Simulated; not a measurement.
Entries from a set of simulations; values are calculated unless marked as measured.

```
V3Si: which magnetic order is lowest
1.0
     4.73200    0.00000    0.00000
     0.00000    4.73200    0.00000
     0.00000    0.00000    4.73200
V Si
6 2
Direct
  0.25000 0.00000 0.50000
  0.50000 0.75000 0.00000
  0.75000 0.00000 0.50000
  0.50000 0.25000 0.00000
  0.00000 0.50000 0.75000
  0.00000 0.50000 0.25000
  0.00000 0.00000 0.00000
  0.50000 0.50000 0.50000
# method: PBE; plane-wave spin-polarised DFT, collinear, default PAW files, self-consistent single point (and 1 further level or step)
# program: unnamed code
# settings of one run: cutoff 420 eV, 10×10×10 k-mesh, Fermi-Dirac occupations, smearing width 0.1 eV, search for lower states off, start orbitals atoms, PAW set soft 2
# cost: 2 runs, 92 s in all on 4 threads of Arm Neoverse V2, shared host (the runs of this entry)
# notes: The program’s warnings: seeded moment not kept. Functional: PBE. The cell is a database entry; whether it is the phase that this substance takes at low temperature was not checked, so the results belong to this structure alone. The program’s own search for lower states was off in the run that this rests on.
# lowest state found: non-magnetic
# starts that kept a moment: 0 of 2
```

[Logs and program files are shortened in this print: banners, set-up blocks, solver, clock and traceback lines can be left out without a mark of their own.]

[Logs are printed without paths, hosts, clocks, repeated set-up lines and the standing remarks that a program may print on its own settings, such as how far it seeks lower states.]

[Hosts, paths, dates, database ids (printed as entryN), source tags and the programs' standing remarks are cut or masked in the printed files.]

[Where a cell is said to come from a database of computed structures, the database is the Materials Project.]
